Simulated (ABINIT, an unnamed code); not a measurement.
# Tb (P6_3/mmc): phonons and their coupling to the electrons, part 2 of 2

Wanted: the coupling constant λ of Tb (P6_3/mmc) at ambient pressure.

ABINIT 10.8.3; DFT PBE, scalar-relativistic, plane waves, PseudoDojo norm-conserving, 4f in core pseudopotentials.

So far, electron-phonon coupling constant: step 10 (coupling on the Fermi surface) 0.923; step 11 (integration Gaussian, broadening 0.005 Ha) 0.795. Also logarithmic mean frequency weighted by the coupling (K): step 10 101; step 11 97.7. The relaxed cell has a = 3.619, c = 5.682 Å (conventional setting).

## 12. Electron-phonon sums

The same sum with Gaussians of 0.27 eV shows how far λ hangs on the way of summing.

Contents of eph.abi:

```
# electron-phonon driver
optdriver 7
eph_task 1
getwfk_filepath "nscfo_WFK"
getddb_filepath "all_DDB"
getdvdb_filepath "all_DVDB"
ddb_ngqpt 3 3 2
eph_intmeth 1
eph_fsmear 0.01
eph_fsewin 0.15
symdynmat 0
dipdip 0
dipquad 0
quadquad 0
ph_ngqpt 12 12 12
ph_nqshift 1
ph_qshift 0.0 0.0 0.0
ph_intmeth 1
ph_smear 3.0 meV
ph_ndivsm 8
ph_nqpath 8
ph_qpath 
    0.0 0.0 0.0
    0.5 0.0 0.0
    0.33333333 0.33333333 0.0
    0.0 0.0 0.0
    0.0 0.0 0.5
    0.5 0.0 0.5
    0.33333333 0.33333333 0.5
    0.0 0.0 0.5
prtphdos 0

# basis, mesh and filling
ecut 21.0
ngkpt 18 18 12
nshiftk 1
shiftk 0.0 0.0 0.0
istwfk *1
occopt 7
tsmear 0.01
nband 18
nstep 100
diemac 1000000.0
prtebands 0
prtgsr 0

# cell and atoms
acell 3*1.0 Angstrom
rprim 
    3.61949028 0.0 0.0
    -1.80974514 3.134570531 0.0
    0.0 0.0 5.682184591
ntypat 1
znucl 65
natom 2
typat 1 1
xred 
    1/3 2/3 0.25
    2/3 1/3 0.75
pp_dirpath "./pseudo"
pseudos "Tb.upf"
```

On the command line:

```console
$ OMP_NUM_THREADS=1 mpirun -n 4 abinit eph.abi > eph.log
```

This step gave:

```
electron-phonon coupling constant                   : 0.5861
logarithmic mean frequency weighted by the coupling : 98.3 K
```

Couplings of single modes at the solved wavevectors; frequencies and widths converted from Hartree. Mode couplings:

```csv
q (fractions),mode,frequency (cm⁻¹),lambda,linewidth (GHz)
0 0 0,4,61.3,0.1558,25.95
0 0 0,5,61.3,0.1558,25.95
0 0 0,6,103.9,0.0839,40.14
0.3333 0 0,1,48.4,0.106,11
0.3333 0 0,2,51.6,0.094,11.07
0.3333 0 0,3,83.5,0.0769,23.75
0.3333 0 0,4,86.2,0.0632,20.77
0.3333 0 0,5,91.4,0.1082,39.98
0.3333 0 0,6,102,0.05,23.02
0.3333 0.3333 0,1,76.1,0.1457,37.33
0.3333 0.3333 0,2,76.1,0.1457,37.33
0.3333 0.3333 0,3,76.7,0.119,31.02
0.3333 0.3333 0,4,76.7,0.119,31.02
0.3333 0.3333 0,5,92.7,0.0484,18.42
0.3333 0.3333 0,6,101,0.0807,36.43
0 0 0.5,1,45.3,0.0584,5.3
0 0 0.5,2,45.3,0.0584,5.3
0 0 0.5,3,45.3,0.0584,5.3
0 0 0.5,4,45.3,0.0584,5.3
0 0 0.5,5,80.9,0.0602,17.43
0 0 0.5,6,80.9,0.0602,17.43
0.3333 0 0.5,1,64.2,0.1328,24.21
0.3333 0 0.5,2,64.2,0.1328,24.21
0.3333 0 0.5,3,67.8,0.0937,19.09
0.3333 0 0.5,4,67.8,0.0937,19.09
0.3333 0 0.5,5,99.1,0.0613,26.66
0.3333 0 0.5,6,99.1,0.0613,26.67
0.3333 0.3333 0.5,1,45.8,0.376,34.96
0.3333 0.3333 0.5,2,45.8,0.376,34.96
0.3333 0.3333 0.5,3,95.6,0.0662,26.77
0.3333 0.3333 0.5,4,95.6,0.0662,26.77
0.3333 0.3333 0.5,5,100.1,0.0677,30.07
0.3333 0.3333 0.5,6,100.1,0.0677,30.07
```

The run also writes an interpolated α²F; it is smeared by 3 meV, which distorts soft spectra, and is not used here.

λ sums to 0.59 on the q mesh, where the acoustic modes at Γ count as zero, against 0.92 by tetrahedra; the strongest single coupling, 0.38, is that of mode 1 at q = (0.3333 0.3333 0.5).

## 13. The ways of summing compared

On a dense enough mesh, tetrahedra and narrow Gaussians give the same coupling.

λ by way of summing:

```csv
Fermi-surface sums,lambda (q mesh),ω_log (K)
tetrahedra,0.9232,101.3
Gaussian 0.005 Ha,0.7951,97.7
Gaussian 0.01 Ha,0.5861,98.3
```

On the q mesh λ spans 0.59 to 0.92, so the value hangs on the way of summing and is not settled.

## 14. The same in the unnamed code

A second program on the same cell, potentials, cutoff and meshes tests the implementation of the phonon response, not its convergence. Its couplings are summed in its own way.

This step: DFT PBE, scalar-relativistic, plane waves, norm-conserving pseudopotentials, 4f in core (unnamed code).

Contents of input.yaml:

```yaml
crystal:
  lattice:
    - [3.6194902802, 0.0, 0.0]
    - [-1.8097451401, 3.1345705314, 0.0]
    - [0.0, 0.0, 5.6821845907]
  atoms:
    - { symbol: Tb, position: [0.3333333333, 0.6666666667, 0.25] }
    - { symbol: Tb, position: [0.6666666667, 0.3333333333, 0.75] }
kpoints:
  mp_grid: { grid: [9, 9, 6] }
hamiltonian:
  xc: pbe
  pseudopotentials:
    kind: nc
    paw: { Tb: "pseudopotentials/pbe/nc/lanthanide_3plus/Tb.nc.paw" }
    accuracy: standard
scf:
  occupations: { method: gaussian, width: 0.27211 }
output:
  eigenvalues: true
basis:
  ecutwfc: 571.439
phonons:
  method: dfpt
  qmesh: [3, 3, 2]
  temperatures: { t_max: 1000, t_step: 50 }
  qpath:
    path:
      - [[0.0, 0.0, 0.0], [0.5, 0.0, 0.0], [0.33333333, 0.33333333, 0.0], [0.0, 0.0, 0.0], [0.0, 0.0, 0.5], [0.5, 0.0, 0.5], [0.33333333, 0.33333333, 0.5], [0.0, 0.0, 0.5]]
      - [[0.5, 0.0, 0.5], [0.5, 0.0, 0.0]]
      - [[0.33333333, 0.33333333, 0.5], [0.33333333, 0.33333333, 0.0]]
    npoints: 10
  electrical_resistivity: { temperatures: [77, 300], mesh: [18, 18, 12] }
```

On the command line:

```console
$ dft run input.yaml --threads 4 --pin off --max-ram 16384MiB --backend cpu --events-out ev --progress --plain --runs-dir out
```

Wall time 3.6 min (4 threads); peak memory 2.5 GiB.

This step gave:

```yaml
sum_rule_residual_before_enforcement: 3.40e-5 eV/Å²
mean_frequency: 75.5 cm⁻¹
debye_temperature_second_moment: 145 K
logarithmic_mean_frequency: 72.3 cm⁻¹
electron_phonon_coupling_constant: 0.7861
logarithmic_mean_frequency_weighted_by_the_coupling: 94.4 K
lowest_optical_zone_centre_mode: 61.32 cm⁻¹
lowest_mode_on_the_q_mesh_acoustic_ones_at_the_zone_centre_apart: 45.22 cm⁻¹
vibrational_entropy_at_300_k: 51.49 J/(mol atoms K)
```

The alpha^2 F has structure finer than the step of the table below, so its rows give means over 0.5 meV, whole bins alone (the curve runs from 0.025 to 13.0 meV). Peaks (meV: height): 6.53: 0.642, 9.63: 0.508, 11.86: 0.7, 12.57: 1.04.

The alpha^2 F by phonon energy; means over each step:

```csv
phonon energy (meV),alpha^2 F
0.5,7.7e-6
1.0,2.2e-4
1.5,0.00143
2.0,0.00374
2.5,0.00694
3.0,0.0113
3.5,0.0178
4.0,0.0277
4.5,0.0426
5.0,0.0637
5.5,0.0971
6.0,0.358
6.5,0.625
7.0,0.543
7.5,0.495
8.0,0.401
8.5,0.315
9.0,0.381
9.5,0.451
10.0,0.370
10.5,0.356
11.0,0.343
11.5,0.353
12.0,0.523
12.5,0.772
```

## 15. Side by side: ABINIT PseudoDojo and the unnamed code, PseudoDojo

Numbers from this step:

```yaml
root_mean_square_difference: 0.03 cm⁻¹
largest_difference: 0.06 cm⁻¹
root_mean_square_difference_on_the_path: 0 cm⁻¹
largest_difference_on_the_path: 0.1 cm⁻¹
```

The two runs side by side. Further quantities:

```csv
quantity,ABINIT PseudoDojo,"unnamed code, PseudoDojo"
λ,0.9232,0.786
ω_log (K),101.3,94.4
```

The interpolated bands of the two lie on top of each other.

At the solved wavevectors the largest difference (acoustic modes at Γ apart) is 0.06 % of the highest mode; λ differs by 17 %.

## 16. Results

```
space group after relaxation                                       : P6_3/mmc
volume per atom                                                    : 32.2 Å³
highest optical zone-centre mode (no LO-TO term)                   : 103.9 cm⁻¹
lowest optical zone-centre mode                                    : 61.3 cm⁻¹
q mesh                                                             : 3×3×2
lowest mode on the q mesh (acoustic ones at the zone centre apart) : 45.3 cm⁻¹
zero-point energy per atom                                         : 14.0 meV
heat capacity at 300 K                                             : 24.7 J/(mol atoms K)
vibrational entropy at 300 K                                       : 51.5 J/(mol atoms K)
electron-phonon coupling constant                                  : 0.923
logarithmic mean frequency weighted by the coupling                : 101.3 K
density of states at the Fermi level                               : 3.79 states/eV/cell
imaginary modes on the q mesh                                      : none
largest difference from the unnamed code, PseudoDojo                         : 0.06 cm⁻¹
```

These meshes don't fix the electron-phonon coupling of Tb (P6_3/mmc): λ on the q mesh runs from 0.59 to 0.92 with the way of summing. Tb (P6_3/mmc) is dynamically stable on the 3×3×2 mesh; its spectrum reaches 108 cm⁻¹. At the PBE level the optical modes of Tb (P6_3/mmc) at the zone centre run from 61 to 104 cm⁻¹. Along axes with an odd number of divisions the mesh misses the zone-boundary points at one half, where instabilities often lie; those are only interpolated. The base run prints -0.62 GPa, mostly the error of a finite basis; the relaxation, with a smoothed and higher cutoff, had brought the cell to rest. λ is 0.92 by tetrahedra on the dense mesh and 0.79 by the unnamed code's sums without a broadening; neither is converged in the meshes. ABINIT PseudoDojo and the unnamed code, PseudoDojo agree to 0.06 cm⁻¹ (0.06 % of the highest mode compared) on all solved modes but the acoustic ones at Γ. These are harmonic frequencies at zero temperature: anharmonic shifts and linewidths and thermal expansion are left out. Spin-orbit coupling is left out, which can matter for the heavy elements here. In a metal the frequencies hang on the k mesh and the smearing, most of all near Kohn anomalies. The 4f electrons are frozen in the core as for a trivalent ion, so their moments and any magnetic order are left out. The unnamed code warns that the cutoff lies 16 % under the one recommended for these files; agreement at one cutoff is not convergence.

[Host names and launcher messages were left out of these logs when they were recorded.]

[Logs are printed without paths, hosts, clocks, repeated set-up lines and the standing remarks that a program may print on its own settings, such as how far it seeks lower states.]

[Hosts, paths, dates, database ids (printed as entryN), source tags and the programs' standing remarks are cut or masked in the printed files.]
